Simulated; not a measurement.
# Preparing ZnO (P6_3mc) as a host crystal, part 2 of 3

Aim: the runs on the perfect crystal ZnO (P6_3mc) that a defect calculation needs first.

Plane-wave PAW DFT, LDA; relaxation of the host's cell and atoms (the session's first sound run).

So far. Step 3 (Dielectric tensors of the host): The principal values of the electronic dielectric tensor are 5.17, 5.17 and 5.22. The principal values of the static dielectric tensor are 9.39, 9.39 and 10.09.

## 4. Primitive cell on a dense mesh

A dense mesh gives the host's converged energy, against which the supercell's sampling is tested.

This step: plane-wave PAW DFT, LDA; single point of the host's primitive cell on a dense mesh.

The input, dense/input.yaml:

```yaml
crystal:
  lattice:
    - [3.1869028172, -2.85e-08, 0.0]
    - [-1.5934513839, 2.7599388133, 0.0]
    - [0.0, 0.0, 5.1529936925]
  atoms:
    - { symbol: Zn, position: [0.6666666667, 0.3333333333, 0.4988071675] }
    - { symbol: Zn, position: [0.3333333333, 0.6666666667, 0.9988071675] }
    - { symbol: O, position: [0.3333333333, 0.6666666667, 0.3771928325] }
    - { symbol: O, position: [0.6666666667, 0.3333333333, 0.8771928325] }
basis:
  ecutwfc: 420
  xc_grid: 2
hamiltonian:
  xc: lda
kpoints:
  mp_grid: { grid: [10, 10, 6] }
scf:
  occupations: { method: fermi_dirac, width: 0.01 }
  max_iter: 80
```

Launch:

```console
> dft run input.yaml --threads 4 --pin off --max-ram 7536MiB --backend cpu --events-out ev --progress --plain --runs-dir out
```

Numbers of over 12 decimals in the logs are rounded to 6 here.

The log of the run:

```text
[...]
Crystal: 4 atoms, lattice volume = 45.324 Å³
Basis set: ecut = 420 eV, 881 PW (Γ), exchange–correlation on 48×48×72 points (8 copies of the dense FFT grid, shifted against one another)
Bands: 22, of which v1, the nominal top of the filled ones, is band 18 counted from 1 (17 counted from 0)
Symmetry: 12 space group operations
[...]
k-points: 56 of 600 (time reversal used)
[...]
SCF iter   1: F=—  HF=-7603.974522 eV  |F-HF|=—  |Δ(HF+E_count)|=         —  Δρ=1.84e-2  dr2=1.29e-1  ethr=1.77e-3  ⟨swp⟩=6.0  Hψ=5498  notcnv=0
[...]
SCF iter   7: F=-7603.939785 eV  HF=-7603.939785 eV  |F-HF|=1.83e-8  |Δ(HF+E_count)|=   5.48e-8  Δρ=8.31e-6  dr2=3.04e-8  ethr=2.78e-10  ⟨swp⟩=3.0  Hψ=3355  notcnv=0
SCF 1 converged in 7 iterations: F = -7603.939785 eV  dr2 = 3.04e-8
[...]
SCF converged after 7 iterations
Free energy (F): -7603.939785 eV
[...]
Internal energy: -7603.939785 eV  (E = F + TS)
E sigma→0 (E₀):  -7603.939785 eV
Fermi energy:    7.938995 eV
[...]
```

Wall time 2.1 s (4 threads of Arm Neoverse N1, shared host); peak memory 0.35 GiB.

## 5. Self-consistent run

This step: plane-wave PAW DFT, LDA; single point of the defect-free supercell, a test of its k-points.

System of this step: ZnO (P6_3mc). The cell holds 96 atoms: 48 Zn and 48 O. Its edges and angles: a = 11.040 Å, b = 11.040 Å, c = 10.306 Å, α = 90.0°, β = 90.0°, γ = 120.0°.

The input, pristine.sampling/input.yaml:

```yaml
crystal:
  lattice:
    - [9.5607085009, 5.5198775127, 0.0]
    - [-9.5607084023, 5.5198776836, 0.0]
    - [0.0, 0.0, 10.3059873851]
  atoms:
    - { symbol: Zn, position: [0.0, 0.1666666666, 0.2494035838] }
    - { symbol: Zn, position: [0.1666666666, 0.0, 0.2494035838] }
    - { symbol: Zn, position: [0.3333333334, 0.3333333333, 0.2494035838] }
    - { symbol: Zn, position: [0.0, 0.3333333334, 0.4994035838] }
    - { symbol: Zn, position: [0.1666666666, 0.1666666667, 0.4994035838] }
    - { symbol: Zn, position: [0.3333333334, 0.0, 0.4994035838] }
    - { symbol: O, position: [0.0, 0.3333333334, 0.1885964162] }
    - { symbol: O, position: [0.1666666666, 0.1666666667, 0.1885964162] }
    - { symbol: O, position: [0.3333333334, 0.0, 0.1885964162] }
    - { symbol: O, position: [0.0, 0.1666666666, 0.4385964162] }
    - { symbol: O, position: [0.1666666666, 0.0, 0.4385964162] }
    - { symbol: O, position: [0.3333333334, 0.3333333333, 0.4385964162] }
    - { symbol: Zn, position: [0.0, 0.1666666666, 0.7494035837] }
    - { symbol: Zn, position: [0.1666666666, 0.0, 0.7494035837] }
    - { symbol: Zn, position: [0.3333333334, 0.3333333333, 0.7494035837] }
    - { symbol: Zn, position: [0.0, 0.3333333334, 0.9994035838] }
    - { symbol: Zn, position: [0.1666666666, 0.1666666667, 0.9994035838] }
    - { symbol: Zn, position: [0.3333333334, 0.0, 0.9994035838] }
    - { symbol: O, position: [0.0, 0.3333333334, 0.6885964162] }
    - { symbol: O, position: [0.1666666666, 0.1666666667, 0.6885964162] }
    - { symbol: O, position: [0.3333333334, 0.0, 0.6885964162] }
    - { symbol: O, position: [0.0, 0.1666666666, 0.9385964162] }
    - { symbol: O, position: [0.1666666666, 0.0, 0.9385964162] }
    - { symbol: O, position: [0.3333333334, 0.3333333333, 0.9385964162] }
    - { symbol: Zn, position: [0.0, 0.6666666666, 0.2494035838] }
    - { symbol: Zn, position: [0.1666666666, 0.5, 0.2494035838] }
    - { symbol: Zn, position: [0.3333333334, 0.8333333333, 0.2494035838] }
    - { symbol: Zn, position: [0.0, 0.8333333333, 0.4994035838] }
    - { symbol: Zn, position: [0.1666666666, 0.6666666667, 0.4994035838] }
    - { symbol: Zn, position: [0.3333333334, 0.5, 0.4994035838] }
[... 60 atom lines left out ...]
    - { symbol: O, position: [0.5, 0.8333333333, 0.6885964162] }
    - { symbol: O, position: [0.6666666666, 0.6666666667, 0.6885964162] }
    - { symbol: O, position: [0.8333333333, 0.5, 0.6885964162] }
    - { symbol: O, position: [0.5, 0.6666666666, 0.9385964162] }
    - { symbol: O, position: [0.6666666666, 0.5, 0.9385964162] }
    - { symbol: O, position: [0.8333333333, 0.8333333333, 0.9385964162] }
basis:
  ecutwfc: 420
  xc_grid: 2
hamiltonian:
  xc: lda
kpoints:
  mp_grid: { grid: [1, 1, 1] }
scf:
  occupations: { method: fermi_dirac, width: 0.01 }
  max_iter: 80
```

The log of the run:

```text
[...]
Crystal: 96 atoms, lattice volume = 1087.775 Å³
Basis set: ecut = 420 eV, 21287 PW (Γ), exchange–correlation on 150×150×144 points (8 copies of the dense FFT grid, shifted against one another)
Bands: 528, of which v1, the nominal top of the filled ones, is band 432 counted from 1 (431 counted from 0)
Symmetry: 288 space group operations
[...]
k-points: 1
[...]
SCF iter   1: F=—  HF=-182494.608783 eV  |F-HF|=—  |Δ(HF+E_count)|=         —  Δρ=1.76e-2  dr2=2.76e0  ethr=1.77e-3  ⟨swp⟩=6.0  Hψ=2210  notcnv=0  defer=2
[...]
SCF iter   3: F=—  HF=-182493.850442 eV  |F-HF|=—  |Δ(HF+E_count)|=   1.45e-2  Δρ=1.97e-3  dr2=2.23e-2  ethr=5.76e-6  ⟨swp⟩=3.0  Hψ=834  notcnv=0  defer=59
automatic band count: iteration 3 solves 500 bands in place of 528: the levels show a gap, and the empty bands left out lie too high to hold charge; the band table lists the bands solved (type scf.n_extra_bands for more)
SCF iter   4: F=—  HF=-182493.845267 eV  |F-HF|=—  |Δ(HF+E_count)|=   5.17e-3  Δρ=7.43e-4  dr2=3.73e-3  ethr=2.58e-6  ⟨swp⟩=2.0  Hψ=834  notcnv=0  defer=59
[...]
SCF iter   7: F=-182493.844408 eV  HF=-182493.844408 eV  |F-HF|=4.14e-7  |Δ(HF+E_count)|=   2.36e-6  Δρ=8.70e-6  dr2=7.24e-7  ethr=1.16e-10  ⟨swp⟩=3.0  Hψ=1323  notcnv=0
SCF 1 converged in 7 iterations: F = -182493.844408 eV  dr2 = 7.24e-7
[...]
SCF converged after 7 iterations
Free energy (F): -182493.844408 eV
[...]
Internal energy: -182493.844408 eV  (E = F + TS)
E sigma→0 (E₀):  -182493.844408 eV
Fermi energy:    7.949232 eV
[...]
```

Wall time 21 s (4 threads); peak memory 1.6 GiB; 77 s of CPU time.

This step gave:

```yaml
energy_over_dense_mesh: 0.007400 eV/atom
```

## 6. Defect free supercell relaxed from its symmetric sites

This cell, the one that will hold the defects, is built from the relaxed host. Its coarser k-points can move the atoms a little, so it is relaxed from the symmetric sites, as the reference for the test of stability.

This step: plane-wave PAW DFT, LDA; relaxation of the defect-free supercell from its symmetric sites.

pristine.symmetric/input.yaml, as its differences from pristine.sampling/input.yaml of step 5:

```diff
@@ -53 +53,12 @@
   max_iter: 80
+output:
+  forces: true
+relax:
+  f_tol: 0.01
+  max_steps: 60
+  escape_saddle: false
+checkpoint:
+  write: "../pristine.symmetric.run"
+  compress: false
+  write_wavefunctions: false
+  write_every: 100000
```

The log of the run:

```text
[...]
Crystal: 96 atoms, lattice volume = 1087.775 Å³
Basis set: ecut = 420 eV, 21287 PW (Γ), exchange–correlation on 150×150×144 points (8 copies of the dense FFT grid, shifted against one another)
Bands: 528, of which v1, the nominal top of the filled ones, is band 432 counted from 1 (431 counted from 0)
Symmetry: 288 space group operations
[...]
k-points: 1
[...]
SCF iter   1: F=—  HF=-182494.608782 eV  |F-HF|=—  |Δ(HF+E_count)|=         —  Δρ=1.76e-2  dr2=2.76e0  ethr=1.77e-3  ⟨swp⟩=6.0  Hψ=2210  notcnv=0  defer=2
[...]
SCF iter   7: F=-182493.844408 eV  HF=-182493.844408 eV  |F-HF|=4.15e-7  |Δ(HF+E_count)|=   2.35e-6  Δρ=8.68e-6  dr2=7.20e-7  ethr=2.89e-10  ⟨swp⟩=3.0  Hψ=1387  notcnv=0
SCF 1 converged in 7 iterations: F = -182493.844408 eV  dr2 = 7.20e-7
[...]
relax step   1: F+E_penalty+E_count = -182493.84440823 eV  Δ(F+E_penalty+E_count) = +0.000e0 eV  max|allowed force component| = 7.253e-3 eV/Å  Δτ_max = 0.0000 Å  (7 SCF iters, dr2 threshold 2.50e-6 eV, accepted)
[...]
SCF iter   3: F=-182493.844408 eV  HF=-182493.844408 eV  |F-HF|=1.31e-7  |Δ(HF+E_count)|=   1.88e-7  Δρ=3.09e-6  dr2=8.40e-8  ethr=1.16e-11  ⟨swp⟩=2.0  Hψ=1687  notcnv=0
SCF 2 converged in 3 iterations: F = -182493.844408 eV  dr2 = 8.40e-8
relax step   2: F+E_penalty+E_count = -182493.84440820 eV  Δ(F+E_penalty+E_count) = +2.573e-8 eV  max|allowed force component| = 7.256e-3 eV/Å  Δτ_max = 0.0000 Å  (3 SCF iters, accepted)
SCF converged after 3 iterations
Free energy (F): -182493.844408 eV
[...]
Internal energy: -182493.844408 eV  (E = F + TS)
E sigma→0 (E₀):  -182493.844408 eV
Fermi energy:    7.949208 eV
[...]
--- Forces (eV/Å), atoms counted from 1 ---
  atom   1  Zn     0.00000000    -0.00000000    -0.00725463
  atom   2  Zn     0.00000000    -0.00000000    -0.00725463
  atom   3  Zn     0.00000000    -0.00000000    -0.00725463
  atom   4  Zn     0.00000000     0.00000000    -0.00725463
  atom   5  Zn     0.00000000     0.00000000    -0.00725463
  atom   6  Zn     0.00000000    -0.00000000    -0.00725463
  atom   7  O     -0.00000000    -0.00000000     0.00725644
  atom   8  O     -0.00000000    -0.00000000     0.00725644
  atom   9  O     -0.00000000    -0.00000000     0.00725644
  atom  10  O     -0.00000000     0.00000000     0.00725644
  atom  11  O     -0.00000000     0.00000000     0.00725644
  atom  12  O     -0.00000000     0.00000000     0.00725644
  atom  13  Zn     0.00000000     0.00000000    -0.00725463
  atom  14  Zn     0.00000000    -0.00000000    -0.00725463
  atom  15  Zn     0.00000000    -0.00000000    -0.00725463
  atom  16  Zn     0.00000000     0.00000000    -0.00725463
  atom  17  Zn     0.00000000     0.00000000    -0.00725463
  atom  18  Zn     0.00000000    -0.00000000    -0.00725463
  atom  19  O     -0.00000000    -0.00000000     0.00725644
  atom  20  O     -0.00000000    -0.00000000     0.00725644
  atom  21  O     -0.00000000     0.00000000     0.00725644
  atom  22  O     -0.00000000     0.00000000     0.00725644
  atom  23  O     -0.00000000     0.00000000     0.00725644
  atom  24  O     -0.00000000     0.00000000     0.00725644
  atom  25  Zn     0.00000000     0.00000000    -0.00725463
  atom  26  Zn     0.00000000    -0.00000000    -0.00725463
  atom  27  Zn     0.00000000    -0.00000000    -0.00725463
  atom  28  Zn     0.00000000     0.00000000    -0.00725463
  atom  29  Zn     0.00000000     0.00000000    -0.00725463
  atom  30  Zn     0.00000000     0.00000000    -0.00725463
  atom  31  O     -0.00000000    -0.00000000     0.00725644
  atom  32  O     -0.00000000    -0.00000000     0.00725644
  atom  33  O     -0.00000000    -0.00000000     0.00725644
  atom  34  O     -0.00000000     0.00000000     0.00725644
  atom  35  O     -0.00000000     0.00000000     0.00725644
  atom  36  O     -0.00000000     0.00000000     0.00725644
  atom  37  Zn     0.00000000    -0.00000000    -0.00725463
  atom  38  Zn     0.00000000    -0.00000000    -0.00725463
  atom  39  Zn     0.00000000    -0.00000000    -0.00725463
  atom  40  Zn     0.00000000     0.00000000    -0.00725463
[...]
atom  85  Zn     0.00000000    -0.00000000    -0.00725463
  atom  86  Zn     0.00000000    -0.00000000    -0.00725463
  atom  87  Zn     0.00000000     0.00000000    -0.00725463
  atom  88  Zn     0.00000000     0.00000000    -0.00725463
  atom  89  Zn     0.00000000     0.00000000    -0.00725463
  atom  90  Zn     0.00000000     0.00000000    -0.00725463
  atom  91  O     -0.00000000    -0.00000000     0.00725644
  atom  92  O     -0.00000000    -0.00000000     0.00725644
  atom  93  O     -0.00000000    -0.00000000     0.00725644
  atom  94  O     -0.00000000     0.00000000     0.00725644
  atom  95  O     -0.00000000     0.00000000     0.00725644
  atom  96  O     -0.00000000    -0.00000000     0.00725644
  max |Σ_I F_I| component: 8.71e-5 eV/Å
--- Relaxed structure (2 steps of the walk, 2 accepted, 0 SCFs on fresh bases) ---
  F+E_penalty+E_count = -182493.84440820 eV   max|allowed force component| = 7.256e-3 eV/Å
  atoms:
    - { symbol: Zn, position: [0.0, 0.166667, 0.249404] }
    - { symbol: Zn, position: [0.166667, 1.3877787807814457e-17, 0.249404] }
    - { symbol: Zn, position: [0.333333, 0.333333, 0.249404] }
    - { symbol: Zn, position: [0.0, 0.333333, 0.499404] }
    - { symbol: Zn, position: [0.166667, 0.166667, 0.499404] }
    - { symbol: Zn, position: [0.333333, 2.7755575615628914e-17, 0.499404] }
    - { symbol: O, position: [0.0, 0.333333, 0.188596] }
    - { symbol: O, position: [0.166667, 0.166667, 0.188596] }
    - { symbol: O, position: [0.333333, 2.7755575615628914e-17, 0.188596] }
    - { symbol: O, position: [0.0, 0.166667, 0.438596] }
    - { symbol: O, position: [0.166667, 1.3877787807814457e-17, 0.438596] }
    - { symbol: O, position: [0.333333, 0.333333, 0.438596] }
    - { symbol: Zn, position: [0.0, 0.166667, 0.749404] }
    - { symbol: Zn, position: [0.166667, 1.3877787807814457e-17, 0.749404] }
    - { symbol: Zn, position: [0.333333, 0.333333, 0.749404] }
    - { symbol: Zn, position: [0.0, 0.333333, 0.999404] }
    - { symbol: Zn, position: [0.166667, 0.166667, 0.999404] }
    - { symbol: Zn, position: [0.333333, 2.7755575615628914e-17, 0.999404] }
    - { symbol: O, position: [0.0, 0.333333, 0.688596] }
    - { symbol: O, position: [0.166667, 0.166667, 0.688596] }
    - { symbol: O, position: [0.333333, 2.7755575615628914e-17, 0.688596] }
    - { symbol: O, position: [0.0, 0.166667, 0.938596] }
    - { symbol: O, position: [0.166667, 1.3877787807814457e-17, 0.938596] }
    - { symbol: O, position: [0.333333, 0.333333, 0.938596] }
    - { symbol: Zn, position: [0.0, 0.666667, 0.249404] }
    - { symbol: Zn, position: [0.166667, 0.500000, 0.249404] }
    - { symbol: Zn, position: [0.333333, 0.833333, 0.249404] }
    - { symbol: Zn, position: [0.0, 0.833333, 0.499404] }
    - { symbol: Zn, position: [0.166667, 0.666667, 0.499404] }
    - { symbol: Zn, position: [0.333333, 0.500000, 0.499404] }
    - { symbol: O, position: [0.0, 0.833333, 0.188596] }
    - { symbol: O, position: [0.166667, 0.666667, 0.188596] }
    - { symbol: O, position: [0.333333, 0.500000, 0.188596] }
    - { symbol: O, position: [0.0, 0.666667, 0.438596] }
    - { symbol: O, position: [0.166667, 0.500000, 0.438596] }
    - { symbol: O, position: [0.333333, 0.833333, 0.438596] }
    - { symbol: Zn, position: [0.0, 0.666667, 0.749404] }
    - { symbol: Zn, position: [0.166667, 0.500000, 0.749404] }
    - { symbol: Zn, position: [0.333333, 0.833333, 0.749404] }
    - { symbol: Zn, position: [0.0, 0.833333, 0.999404] }
    - { symbol: Zn, position: [0.166667, 0.666667, 0.999404] }
    - { symbol: Zn, position: [0.333333, 0.500000, 0.999404] }
    - { symbol: O, position: [0.0, 0.833333, 0.688596] }
    - { symbol: O, position: [0.166667, 0.666667, 0.688596] }
    - { symbol: O, position: [0.333333, 0.500000, 0.688596] }
    - { symbol: O, position: [0.0, 0.666667, 0.938596] }
    - { symbol: O, position: [0.166667, 0.500000, 0.938596] }
    - { symbol: O, position: [0.333333, 0.833333, 0.938596] }
    - { symbol: Zn, position: [0.500000, 0.166667, 0.249404] }
    - { symbol: Zn, position: [0.666667, 5.551115123125783e-17, 0.249404] }
    - { symbol: Zn, position: [0.833333, 0.333333, 0.249404] }
    - { symbol: Zn, position: [0.500000, 0.333333, 0.499404] }
    - { symbol: Zn, position: [0.666667, 0.166667, 0.499404] }
    - { symbol: Zn, position: [0.833333, 1.1102230246251565e-16, 0.499404] }
    - { symbol: O, position: [0.500000, 0.333333, 0.188596] }
    - { symbol: O, position: [0.666667, 0.166667, 0.188596] }
    - { symbol: O, position: [0.833333, 1.1102230246251565e-16, 0.188596] }
    - { symbol: O, position: [0.500000, 0.166667, 0.438596] }
    - { symbol: O, position: [0.666667, 5.551115123125783e-17, 0.438596] }
    - { symbol: O, position: [0.833333, 0.333333, 0.438596] }
    - { symbol: Zn, position: [0.500000, 0.166667, 0.749404] }
    - { symbol: Zn, position: [0.666667, 5.551115123125783e-17, 0.749404] }
    - { symbol: Zn, position: [0.833333, 0.333333, 0.749404] }
    - { symbol: Zn, position: [0.500000, 0.333333, 0.999404] }
    - { symbol: Zn, position: [0.666667, 0.166667, 0.999404] }
    - { symbol: Zn, position: [0.833333, 1.1102230246251565e-16, 0.999404] }
    - { symbol: O, position: [0.500000, 0.333333, 0.688596] }
    - { symbol: O, position: [0.666667, 0.166667, 0.688596] }
    - { symbol: O, position: [0.833333, 1.1102230246251565e-16, 0.688596] }
    - { symbol: O, position: [0.500000, 0.166667, 0.938596] }
    - { symbol: O, position: [0.666667, 5.551115123125783e-17, 0.938596] }
    - { symbol: O, position: [0.833333, 0.333333, 0.938596] }
    - { symbol: Zn, position: [0.500000, 0.666667, 0.249404] }
    - { symbol: Zn, position: [0.666667, 0.500000, 0.249404] }
    - { symbol: Zn, position: [0.833333, 0.833333, 0.249404] }
    - { symbol: Zn, position: [0.5, 0.833333, 0.499404] }
    - { symbol: Zn, position: [0.666667, 0.666667, 0.499404] }
    - { symbol: Zn, position: [0.833333, 0.500000, 0.499404] }
    - { symbol: O, position: [0.5, 0.833333, 0.188596] }
    - { symbol: O, position: [0.666667, 0.666667, 0.188596] }
    - { symbol: O, position: [0.833333, 0.500000, 0.188596] }
    - { symbol: O, position: [0.500000, 0.666667, 0.438596] }
    - { symbol: O, position: [0.666667, 0.500000, 0.438596] }
    - { symbol: O, position: [0.833333, 0.833333, 0.438596] }
    - { symbol: Zn, position: [0.500000, 0.666667, 0.749404] }
    - { symbol: Zn, position: [0.666667, 0.500000, 0.749404] }
    - { symbol: Zn, position: [0.833333, 0.833333, 0.749404] }
    - { symbol: Zn, position: [0.5, 0.833333, 0.999404] }
    - { symbol: Zn, position: [0.666667, 0.666667, 0.999404] }
    - { symbol: Zn, position: [0.833333, 0.500000, 0.999404] }
    - { symbol: O, position: [0.5, 0.833333, 0.688596] }
    - { symbol: O, position: [0.666667, 0.666667, 0.688596] }
    - { symbol: O, position: [0.833333, 0.500000, 0.688596] }
    - { symbol: O, position: [0.500000, 0.666667, 0.938596] }
    - { symbol: O, position: [0.666667, 0.500000, 0.938596] }
    - { symbol: O, position: [0.833333, 0.833333, 0.938596] }
```

Run time: 34 s. Hardware: 4 threads; peak memory 1.6 GiB; 2.1 min of CPU time.

No atom moved by 0.005 Å in the relaxation.

[end of part 2 of 3]

[Logs are printed without paths, hosts, clocks, repeated set-up lines and the standing remarks that a program may print on its own settings, such as how far it seeks lower states.]

[Hosts, paths, dates, database ids (printed as entryN), source tags and the programs' standing remarks are cut or masked in the printed files.]

[Runs of the host that timed out are not shown.]

[For some hosts the program warned that the k-mesh of the response run may be too coarse for force constants and the static dielectric constant; such warnings are not always shown.]

[The program warned that the k-mesh of a response run behind this text may be too coarse: force constants, and the static dielectric constant and all else formed from them, are not shown converged.]
